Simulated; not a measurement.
**Screening in AlPO4 (I-4)**

How strongly does AlPO4 (I-4) screen? Routes: perturbation theory, a sum over states and the RPA step of G0W0.

Method: linear response on LDA, plane waves, PAW.

### 1. The structure

Symmetry: I-4, No. 82, tetragonal system. The conventional cell has a = 5.021 Å, b = 5.021 Å, c = 7.378 Å, α = 90.00°, β = 90.00°, γ = 90.00°. Nearest to Al lie 4 O at 1.73 Å. Nearest to P lie 4 O at 1.52 Å. Nearest to O lie 1 P at 1.52 Å and 1 Al at 1.73 Å. Farther neighbours and most contacts between anions are not listed.

The cell and positions are those that the Materials Project relaxed with its own functionals (PBE, PBE+U or r2SCAN), kept fixed.

### 2. Response to a homogeneous field

The response to a uniform field gives ε∞, a yardstick for the screening that GW builds on its mesh.

This step: dielectric response by perturbation theory, LDA, plane waves, PAW; PAW set soft_1.

The input, input.yaml:

```yaml
crystal:
  lattice:
    - [-2.5103561541, 2.5103561541, 3.6890807833]
    - [2.5103561541, -2.5103561541, 3.6890807833]
    - [2.5103561541, 2.5103561541, -3.6890807833]
  atoms:
    - { symbol: Al, position: [0.0, 0.0, 0.0] }
    - { symbol: P, position: [0.75, 0.25, 0.5] }
    - { symbol: O, position: [0.96197863, 0.59811174, 0.82492434] }
    - { symbol: O, position: [0.86294571, 0.03802137, 0.63613311] }
    - { symbol: O, position: [0.7731874, 0.13705429, 0.17507566] }
    - { symbol: O, position: [0.40188826, 0.2268126, 0.36386689] }
kpoints:
  mp_grid: { grid: [6, 6, 6] }
hamiltonian:
  xc: lda
  pseudopotentials: { kind: paw, paw: { folder: soft_1 }, xc_functional: pbe }
scf:
  occupations: { method: fixed }
dielectric: {}
```

Launch:

```console
> dft run input.yaml --threads 2 --pin off --max-ram 73728MiB --backend cuda --events-out ev --progress --plain --runs-dir out --devices 1 --max-vram 13GiB
```

Numbers of over 12 decimals in the logs are rounded to 6 here.

Output:

```text
GPUs: using 1 of 1 available (devices: 1).
Engine: dft, x86_64-unknown-linux-gnu
Pseudopotentials: kind: paw
Pseudopotential: Al, paw, valence charge 3, recommended cutoff 420 eV (normal), soft_1/Al.paw
Pseudopotential: P, paw, valence charge 5, recommended cutoff 420 eV (normal), soft_1/P.paw
Pseudopotential: O, paw, valence charge 6, recommended cutoff 420 eV (normal), soft_1/O.paw
Functional definition: SPW92
  exchange = slater_x
  correlation = pw_c
device memory: the entry about to start is reckoned to put 2.0 GiB on a device that reports 37.3 GiB free (of which the cap on the GPU budget leaves the run 13.0 GiB)
GPU FFT provider: cuFFT
GPU libraries: cuBLAS 13.8.2, cuFFT 12.4.0, cuSOLVER 12.3.4
Crystal: 6 atoms, lattice volume = 92.993 Å³
Basis set: ecut = 420 eV, 1849 PW (Γ), exchange–correlation on 72×72×72 points (8 copies of the dense FFT grid, shifted against one another)
Bands: 22, of which v1, the nominal top of the filled ones, is band 16 counted from 1 (15 counted from 0)
Symmetry: 4 space group operations
k-points: 112 of 216 (irreducible under 1 space group operation, time reversal used)
Non-local potential: Al, projectors of the file, l = 0: 2, l = 1: 2, l = 2: 1
Non-local potential: P, projectors of the file, l = 0: 2, l = 1: 2, l = 2: 1
Non-local potential: O, projectors of the file, l = 0: 2, l = 1: 2, l = 2: 1
PAW form: soft (Blöchl's): semilocal exchange-correlation on the pseudo side does not see the compensation charge
PAW frozen core: Al, regenerated for the run's functional, and the local potential with it (the file was generated under x = pbe(κ = 0.804, μ = 0.219515), c = pbe(β = 0.066725))
PAW frozen core: P, regenerated for the run's functional, and the local potential with it (the file was generated under x = pbe(κ = 0.804, μ = 0.219515), c = pbe(β = 0.066725))
PAW frozen core: O, regenerated for the run's functional, and the local potential with it (the file was generated under x = pbe(κ = 0.804, μ = 0.219515), c = pbe(β = 0.066725))
PAW one-centre angular grid: Al, 110 points (default); XC on 64 Gauss nodes
PAW one-centre angular grid: P, 110 points (default); XC on 64 Gauss nodes
PAW one-centre angular grid: O, 110 points (default); XC on 64 Gauss nodes
Initial density: superposition of atomic densities (chi_scale 0.1, normalization cell, long waves kept (reshape's long-wave potential 0.00 eV rms))
Initial wavefunctions: pseudopotential atomic-orbital guess
GPU buffer pool allocated for 46656 grid points (all kernels)
GPU transforms: local potential and band sums: pruned to the plane-wave sphere, on 36×36×36
Functional: x = slater, c = lda
SCF iter   1: F=—  HF=-3469.268070 eV  |F-HF|=—  |Δ(HF+E_count)|=         —  Δρ=1.15e-1  dr2=1.09e1  ethr=3.10e-3  ⟨swp⟩=5.3  Hψ=12911  notcnv=0  defer=380
preconditioner: auto → none  [insulator: Δε(μ)=7.302 eV  Ē_g=17.804 eV  n_scr=14 (ndim 8)  ℏωp=21.8 eV  f_vac=0.165  ε∞_Penn≈2.5]
SCF iter   2: F=—  HF=-3466.369896 eV  |F-HF|=—  |Δ(HF+E_count)|=    2.90e0  Δρ=6.05e-2  dr2=1.54e0  ethr=3.10e-3  ⟨swp⟩=4.2  Hψ=7099  notcnv=0  defer=387
SCF iter   3: F=—  HF=-3465.913713 eV  |F-HF|=—  |Δ(HF+E_count)|=   4.56e-1  Δρ=1.78e-2  dr2=1.23e-1  ethr=3.10e-3  ⟨swp⟩=2.3  Hψ=4457  notcnv=0  defer=366
SCF iter   4: F=—  HF=-3465.889629 eV  |F-HF|=—  |Δ(HF+E_count)|=   2.41e-2  Δρ=1.66e-3  dr2=3.51e-3  ethr=3.85e-4  ⟨swp⟩=2.7  Hψ=4655  notcnv=0  defer=448
SCF iter   5: F=—  HF=-3465.888821 eV  |F-HF|=—  |Δ(HF+E_count)|=   8.08e-4  Δρ=4.78e-4  dr2=1.05e-4  ethr=1.10e-5  ⟨swp⟩=3.6  Hψ=4975  notcnv=0  defer=448
SCF iter   6: F=—  HF=-3465.888770 eV  |F-HF|=—  |Δ(HF+E_count)|=   5.12e-5  Δρ=9.59e-5  dr2=3.08e-6  ethr=3.29e-7  ⟨swp⟩=2.0  Hψ=3994  notcnv=0  defer=448
SCF iter   7: F=—  HF=-3465.888896 eV  |F-HF|=—  |Δ(HF+E_count)|=   1.26e-4  Δρ=1.84e-5  dr2=1.68e-7  ethr=9.62e-9  ⟨swp⟩=2.4  Hψ=4132  notcnv=0  defer=443
SCF iter   8: F=—  HF=-3465.888896 eV  |F-HF|=—  |Δ(HF+E_count)|=   1.60e-8  Δρ=2.92e-6  dr2=3.54e-9  ethr=5.24e-10  ⟨swp⟩=2.5  Hψ=4593  notcnv=0  defer=443
SCF iter   9: F=-3465.888896 eV  HF=-3465.888896 eV  |F-HF|=5.91e-12  |Δ(HF+E_count)|=  9.96e-10  Δρ=1.86e-7  dr2=1.63e-11  ethr=1.00e-12  ⟨swp⟩=12.7  Hψ=16096  notcnv=0
SCF 1 converged in 9 iterations: F = -3465.888896 eV  dr2 = 1.63e-11
  greatest PAW one-centre occupation: 0.857 electrons in one spin orbital (limit 2), on the O atom at site 5 (counted from 0), in its partial waves of l = 0
the response reads at least the filled bands of the reference SCF and the lowest empty band at each k-point, and that SCF's band table does not vouch for those bands. The notice of the band table in this run's record says why
device memory: the entry about to start is reckoned to put 0.4 GiB on a device that reports 37.2 GiB free (of which the cap on the GPU budget leaves the run 12.9 GiB)
NSCF: frozen V_eff on 1 k-points
device memory: the entry about to start is reckoned to put 0.4 GiB on a device that reports 37.2 GiB free (of which the cap on the GPU budget leaves the run 12.9 GiB)
NSCF: frozen V_eff on 1 k-points
device memory: the entry about to start is reckoned to put 0.4 GiB on a device that reports 37.2 GiB free (of which the cap on the GPU budget leaves the run 12.9 GiB)
NSCF: frozen V_eff on 1 k-points
device memory: the entry about to start is reckoned to put 0.4 GiB on a device that reports 37.2 GiB free (of which the cap on the GPU budget leaves the run 12.9 GiB)
NSCF: frozen V_eff on 1 k-points
device memory: the entry about to start is reckoned to put 0.1 GiB (of the 0.1 GiB reckoned in all, the device holds 0.1 GiB already) on a device that reports 37.2 GiB free (of which the cap on the GPU budget leaves the run 12.9 GiB)
device memory: the entry about to start is reckoned to put 1.3 GiB (of the 1.4 GiB reckoned in all, the device holds 0.1 GiB already) on a device that reports 37.2 GiB free (of which the cap on the GPU budget leaves the run 12.9 GiB)
DFPT response loops at Γ: preconditioner auto → none (the input reference at scf.mixing.eps_inf says where Resta's filter doesn't serve); β = 0.50; Broyden in place of MSR1
SCF converged after 9 iterations
Free energy (F): -3465.888896 eV
Harris-Foulkes:  -3465.888896 eV  (|F-HF|=5.91e-12)
Internal energy: -3465.888896 eV  (E = F + TS)
E sigma→0 (E₀):  -3465.888896 eV
Fermi energy:    0.142023 eV
--- Per-component energies (eV) ---
  E_band       = -213.684408
  E_kinetic    = 785.365873
  E_local      = -2463.965785  (includes V_loc(G=0)·N_el)
  E_nonlocal   = 260.300946
  E_hartree    = 927.805146
  E_xc         = -393.320806
  E_vxc        = -455.594769  (∫ρ·V_xc dr)
  E_paw        = -1585.956230  (= ΣΔE_a)
  E_vpaw       = -195.404100  (= ΣTr[D̂ρ^β])
  E_aug_tail   = 0.003257  (compensation charges beyond the density's cutoff)
  E_ewald      = -996.682051
  E_core_change = 0.560754  (= ΣΔE_core)
  E_smearing   = -0.000000  (= −TS)
  E_closure    = -0.000000  (closes the sum)
  Σ components = -3465.888896   (vs F -3465.888896, Δ=0.00e0)
--- Band table (eV; the first three rows and the last of 112) ---
  k-point 0: bands = [... 12 lower, -1.5759, -0.4257, 0.1420, 0.1420, 5.7757, 8.7759, 10.3608, 10.3608, ... 2 higher]
  k-point 1: bands = [... 12 lower, -1.6397, -0.3930, 0.0608, 0.0853, 6.3167, 9.0694, 9.7163, 10.2146, ... 2 higher]
  k-point 2: bands = [... 12 lower, -1.5869, -0.3738, -0.1002, -0.0461, 7.5792, 9.3268, 9.6449, 10.1417, ... 2 higher]
  k-point 111: bands = [... 12 lower, -1.9525, -0.7280, -0.1290, -0.1290, 8.4414, 8.9466, 10.1061, 10.1061, ... 2 higher]
--- Dielectric response (ions clamped): 2 representative field directions + reference, on 112 of 216 k-points (Σ response iterations 16) ---
  k mesh reduced under 1 symmetry operation, with k and −k counted as one. Each operation leaves every solved perturbation unchanged. A smaller set is not considered because the run solves the response to a homogeneous field
  ε∞ (high-frequency dielectric tensor):
        2.159795     0.000001    -0.000000
       -0.000001     2.159795    -0.000000
       -0.000000     0.000000     2.168596
  Born effective charges Z* (e; rows j = field, columns β = displacement):
    site 0:
         2.81971   -0.32449   -0.00000
         0.32449    2.81971    0.00000
         0.00000   -0.00000    2.88645
    site 1:
         3.53296    0.35538   -0.00000
        -0.35538    3.53296   -0.00000
         0.00000    0.00000    3.58051
    site 2:
        -2.14678   -0.12688   -0.88332
        -0.11143   -1.02955   -0.08493
        -0.86816   -0.08469   -1.61674
    site 3:
        -1.02955    0.11143   -0.08493
         0.12688   -2.14678    0.88332
        -0.08469    0.86816   -1.61674
    site 4:
        -2.14678   -0.12688    0.88332
        -0.11143   -1.02955    0.08493
         0.86816    0.08469   -1.61674
    site 5:
        -1.02955    0.11143    0.08493
         0.12688   -2.14678   -0.88332
         0.08469   -0.86816   -1.61674
  Z* charge neutrality: 2.210e-5 e pre-enforcement
  k-mesh period / interband length: 30.7 Å / 1.00 Å = 30.77 at k = (0.0000, 0.0000, 0.0000), direct gap 5.634 eV — 14 or more, which is no proof of convergence
```

It took 38 s on 1 × NVIDIA H100 80GB HBM3 (shared by 6 runs) with 2 threads of AMD EPYC 7R13 (Zen 3), shared host; peak memory 1.4 GiB; 55 s of CPU time.

One over ε∞ averages 0.46, above the quarter of exact exchange in PBE0, which should therefore fall short.

High-frequency dielectric tensor:

```
2.16 0.00 0.00
0.00 2.16 0.00
0.00 0.00 2.17
```

Born effective charge (e), principal values of the symmetric part by kind of site:

| atom | atoms with these values | low | middle | high | mean |
| --- | --- | --- | --- | --- | --- |
| Al1 | 1 | 2.82 | 2.82 | 2.89 | 2.84 |
| P2 | 1 | 3.53 | 3.53 | 3.58 | 3.55 |
| O3 | 4 | -2.81 | -1.02 | -0.97 | -1.60 |

In full for O3:

```
-2.15 -0.13 -0.88
-0.11 -1.03 -0.08
-0.87 -0.08 -1.62
```

### 3. Independent-particle spectrum

The independent-particle spectrum shows where the oscillator strength lies, before excitons and local fields.

This step: independent-particle optics on LDA, plane waves, PAW; PAW set soft_1.

Edit input.yaml of step 2 so:

```diff
@@ -19,2 +19,4 @@
   occupations: { method: fixed }
-dielectric: {}
+  n_extra_bands: 63
+output:
+  optics: { e_range: [0, 25], de: 0.1, sigma: 0.2 }
```

Output:

```text
[...]
GPUs: using 1 of 1 available (devices: 1).
[...]
GPU FFT provider: cuFFT
GPU libraries: cuBLAS 13.8.2, cuFFT 12.4.0, cuSOLVER 12.3.4
Crystal: 6 atoms, lattice volume = 92.993 Å³
Basis set: ecut = 420 eV, 1849 PW (Γ)
Bands: 79, of which v1, the nominal top of the filled ones, is band 16 counted from 1 (15 counted from 0)
[... 1 set-up line as in the run before ...]
[...]
k-points: 36 of 216 (time reversal used)
[...]
GPU buffer pool allocated for 46656 grid points (all kernels)
[...]
SCF iter   1: F=—  HF=-3469.267020 eV  |F-HF|=—  |Δ(HF+E_count)|=         —  Δρ=1.15e-1  dr2=1.09e1  ethr=3.10e-3  ⟨swp⟩=4.5  Hψ=10489  notcnv=0  defer=2191
[...]
SCF iter  10: F=-3465.888894 eV  HF=-3465.888894 eV  |F-HF|=4.55e-13  |Δ(HF+E_count)|=  6.37e-12  Δρ=2.26e-8  dr2=3.14e-13  ethr=1.00e-12  ⟨swp⟩=13.8  Hψ=23907  notcnv=0
SCF 1 converged in 10 iterations: F = -3465.888894 eV  dr2 = 3.14e-13
[...]
Optics k sum: 0 of 36 k-points
Optics k sum: 2 of 36 k-points
[...]
Optics k sum: 36 of 36 k-points
[...]
SCF converged after 10 iterations
Free energy (F): -3465.888894 eV
[...]
Internal energy: -3465.888894 eV  (E = F + TS)
E sigma→0 (E₀):  -3465.888894 eV
Fermi energy:    0.142025 eV
[...]
--- Band table (eV; the first three rows and the last of 36) ---
  k-point 0: bands = [... 12 lower, -1.5759, -0.4257, 0.1420, 0.1420, 5.7757, 8.7759, 10.3608, 10.3608, ... 59 higher]
  k-point 1: bands = [... 12 lower, -1.6397, -0.3930, 0.0608, 0.0853, 6.3167, 9.0694, 9.7163, 10.2146, ... 59 higher]
  k-point 2: bands = [... 12 lower, -1.5869, -0.3738, -0.1002, -0.0461, 7.5792, 9.3268, 9.6449, 10.1417, ... 59 higher]
  k-point 35: bands = [... 12 lower, -1.9525, -0.7280, -0.1290, -0.1290, 8.4414, 8.9466, 10.1061, 10.1061, ... 59 higher]
```

It took 27 s on 1 × NVIDIA H100 80GB HBM3 (shared by 6 runs) with 2 threads; peak memory 1.5 GiB; 44 s of CPU time.

Numbers from this step:

- ε∞ without local fields (xx, yy, zz): 2.322, 2.322, 2.305
- electrons in the f-sum (xx, yy, zz): 22.83, 22.83, 22.77
- bands in the explicit sum (the static value is completed to all bands): 79

The sum gives ε∞ = 2.32 and 2.31 without local fields.

The ε₂ has structure finer than the step of the table below, so its rows give means over 0.5 eV, whole bins alone (the curve runs from 0 to 25 eV). Peaks (eV: height): xx=yy 9.20: 2.83, 10.60: 2.52, 11.30: 2.25, 14.30: 2.64; zz 10.10: 3.98, 11.30: 3.01, 16.20: 2.32.

Independent particles, no local fields, Gaussian width 0.2 eV. The ε₂ by photon energy; means over each step:

| photon energy (eV) | xx=yy | zz |
| --- | --- | --- |
| 5.5 | 2.6e-4 | 1.8e-4 |
| 6.0 | 0.00305 | 0.00389 |
| 6.5 | 0.0158 | 0.0173 |
| 7.0 | 0.0509 | 0.0553 |
| 7.5 | 0.303 | 0.333 |
| 8.0 | 0.703 | 0.715 |
| 8.5 | 1.11 | 0.974 |
| 9.0 | 2.23 | 1.46 |
| 9.5 | 2.67 | 2.59 |
| 10.0 | 2.36 | 3.60 |
| 10.5 | 2.27 | 2.22 |
| 11.0 | 2.01 | 2.31 |
| 11.5 | 2.19 | 2.67 |
| 12.0 | 2.06 | 2.09 |
| 12.5 | 2.04 | 1.38 |
| 13.0 | 2.00 | 1.26 |
| 13.5 | 1.63 | 1.07 |
| 14.0 | 1.96 | 1.14 |
| 14.5 | 2.40 | 1.86 |
| 15.0 | 2.19 | 2.24 |
| 15.5 | 1.95 | 2.24 |
| 16.0 | 1.86 | 2.28 |
| 16.5 | 1.83 | 2.16 |
| 17.0 | 1.59 | 2.09 |
| 17.5 | 1.48 | 1.88 |
| 18.0 | 1.34 | 1.39 |
| 18.5 | 1.21 | 1.16 |
| 19.0 | 1.14 | 1.16 |
| 19.5 | 1.06 | 0.912 |
| 20.0 | 0.956 | 0.647 |
| 20.5 | 0.860 | 0.655 |
| 21.0 | 0.770 | 0.816 |
| 21.5 | 0.791 | 0.894 |
| 22.0 | 0.734 | 0.760 |
| 22.5 | 0.624 | 0.657 |
| 23.0 | 0.569 | 0.651 |
| 23.5 | 0.551 | 0.574 |
| 24.0 | 0.509 | 0.496 |
| 24.5 | 0.435 | 0.494 |

The loss function has structure finer than the step of the table below, so its rows give means over 1 eV, whole bins alone (the curve runs from 0 to 25 eV). Peaks (eV: height): xx=yy 24.1: 1.31; zz 12.3: 0.532, 19.9: 1.42, 23.8: 1.28.

Independent particles, no local fields, Gaussian width 0.2 eV. Table of loss function by photon energy; means over each step:

| photon energy (eV) | xx=yy | zz |
| --- | --- | --- |
| 5 | 1.4e-6 | 0 |
| 6 | 5.1e-4 | 6.3e-4 |
| 7 | 0.00662 | 0.00766 |
| 8 | 0.0468 | 0.0513 |
| 9 | 0.110 | 0.0813 |
| 10 | 0.210 | 0.205 |
| 11 | 0.250 | 0.254 |
| 12 | 0.290 | 0.425 |
| 13 | 0.343 | 0.412 |
| 14 | 0.294 | 0.242 |
| 15 | 0.402 | 0.290 |
| 16 | 0.472 | 0.371 |
| 17 | 0.589 | 0.464 |
| 18 | 0.712 | 0.721 |
| 19 | 0.820 | 0.889 |
| 20 | 0.964 | 1.23 |
| 21 | 1.07 | 0.856 |
| 22 | 1.16 | 1.09 |
| 23 | 1.24 | 1.17 |
| 24 | 1.24 | 1.19 |

### 4. RPA screening from the G0W0 run

G0W0 replaces the xc potential by the self-energy, built once from these orbitals. Only a window of levels is corrected, while the sums run over the empty bands that the input names. This step takes PAW set soft_1 files.

This step: G0W0 on LDA, plane waves, PAW; PAW set soft_1.

Edit input.yaml of step 3 so:

```diff
@@ -19,4 +19,7 @@
   occupations: { method: fixed }
-  n_extra_bands: 63
-output:
-  optics: { e_range: [0, 25], de: 0.1, sigma: 0.2 }
+gw:
+  n_empty_bands: 736
+  ecut_chi: 230.0
+  qp_bands: [v2, c2]
+  qp_kpoints: band_edges
+  screening: { model: contour_deformation }
```

Output:

```text
GPUs: using 1 of 1 available (devices: 1).
[...]
GPU FFT provider: cuFFT
GPU libraries: cuBLAS 13.8.2, cuFFT 12.4.0, cuSOLVER 12.3.4
Crystal: 6 atoms, lattice volume = 92.993 Å³
Basis set: ecut = 420 eV, 1849 PW (Γ)
Bands: 22, of which v1, the nominal top of the filled ones, is band 16 counted from 1 (15 counted from 0)
[... 1 set-up line as in the run before ...]
[...]
k-points: 36 of 216 (time reversal used)
[...]
1    18      9.0692    -6.4223    -3.9784   -12.3637  0.8602    11.0573    11.0322  root
[...]
35    15     -0.1291   -26.3785     3.7777   -20.5734  0.8018    -2.1939    -2.1566  root
    35    16     -0.1291   -26.3785     3.7777   -20.5734  0.8018    -2.1939    -2.1566  root
    35    17      8.4413    -5.4883    -3.2439   -10.2645  0.8698     9.9879     9.9736  root
    35    18      8.9465    -7.6260    -3.4313   -12.8334  0.8565    10.7431    10.7226  root
[key lines of the parts left out:]
SCF converged after 7 iterations
Free energy (F): -3465.888894 eV
Fermi energy:    0.141894 eV
```

It took 16 min on 1 × NVIDIA H100 80GB HBM3 (shared by 6 runs) with 2 threads; peak memory 5.7 GiB; 29 min of CPU time.

Numbers from this step:

* bands summed: 752
* RPA ε∞ on this mesh (eigenvalues): 2.083, 2.083, 2.092
* plane waves in the screening matrix: 741
* G0W0 gap on the mesh: 9.044 eV
* k of the valence top: 0, 0, 0
* k of the conduction bottom: 0, 0, 0
* starting gap on the mesh: 5.634 eV
* least direct G0W0 gap on the computed points: 9.044 eV

The gap on the mesh goes from 5.63 eV to 9.04 eV, a correction of +3.41 eV. Between the two edge states, bare exchange in place of the xc potential would open the gap by 10.27 eV, and correlation takes back 6.86 eV.

Mean over the mesh in bins of 0.25 1/Å. The static inverse dielectric function, diagonal by length of q+G:

| length of q+G (Å⁻¹) | static inverse dielectric function, diagonal |
| --- | --- |
| 0.27 | 0.490 |
| 0.48 | 0.511 |
| 1.02 | 0.595 |
| 1.27 | 0.638 |
| 1.75 | 0.724 |
| 2.00 | 0.763 |
| 2.51 | 0.824 |
| 2.75 | 0.848 |
| 3.00 | 0.869 |
| 3.50 | 0.901 |
| 3.75 | 0.914 |
| 4.25 | 0.934 |
| 4.50 | 0.942 |
| 5.00 | 0.955 |
| 5.25 | 0.961 |
| 5.50 | 0.966 |
| 6.00 | 0.975 |
| 6.25 | 0.978 |
| 6.75 | 0.984 |
| 7.00 | 0.987 |
| 7.50 | 0.991 |
| 7.70 | 0.992 |

### 5. The values together

Times are wall times on 1 × NVIDIA H100 80GB HBM3 (shared by 6 runs) with 2 threads of AMD EPYC 7R13 (Zen 3), shared host, good to a factor of about two.

| method | mesh | ε∞, low | middle | high | mean | time |
| --- | --- | --- | --- | --- | --- | --- |
| perturbation theory (local fields and xc kernel) | 6×6×6 | 2.16 | 2.16 | 2.17 | 2.16 | 38 s |
| sum over states (no local fields) | 6×6×6 | 2.31 | 2.32 | 2.32 | 2.32 | 27 s |
| RPA with local fields, on the GW mesh | 6×6×6 | 2.08 | 2.08 | 2.09 | 2.09 | 16 min |

### 6. What came out

```
perturbation theory (local fields and xc kernel) : 2.16, 2.16, 2.17
sum over states (no local fields)                : 2.31, 2.32, 2.32
RPA with local fields, on the GW mesh            : 2.08, 2.08, 2.09
```

Mean Born effective charge: Al1 2.84, P2 3.55, O3 -1.60 e. Distinct peaks of the ε₂ (xx=yy) stand at 9.2, 10.6, 11.3 and 14.3 eV; the one at 9.2 eV is strongest. The loss function (xx=yy) has its highest peak at 24.1 eV. The sum without local fields gives 2.32 in the mean against 2.16 by perturbation theory; local fields lower ε∞ and the xc kernel gives part of it back, though the sum also carries the error of its own mesh. The RPA values on the 6×6×6 mesh average 0.96 times those of perturbation theory (means 2.09 and 2.16). Without the xc kernel RPA should lie a little lower, as the mean does. LDA usually puts the gap too low, which tends to raise ε∞. Ions are clamped, so the lattice part of the static constant is not in these numbers.

[Paths, hosts, dates, memory and timing lines, banners, echoed tables and standing remarks are left out of the program output.]

[Logs are printed without paths, hosts, clocks, repeated set-up lines and the standing remarks that a program may print on its own settings, such as how far it seeks lower states.]

[Runs of the session that timed out or met a known fault of the program may be left out.]

[Cells called generated may have been cut or substituted from an entry of the Crystallography Open Database or the Materials Project.]

[Hosts, paths, dates, database ids (printed as entryN), source tags and the programs' standing remarks are cut or masked in the printed files.]
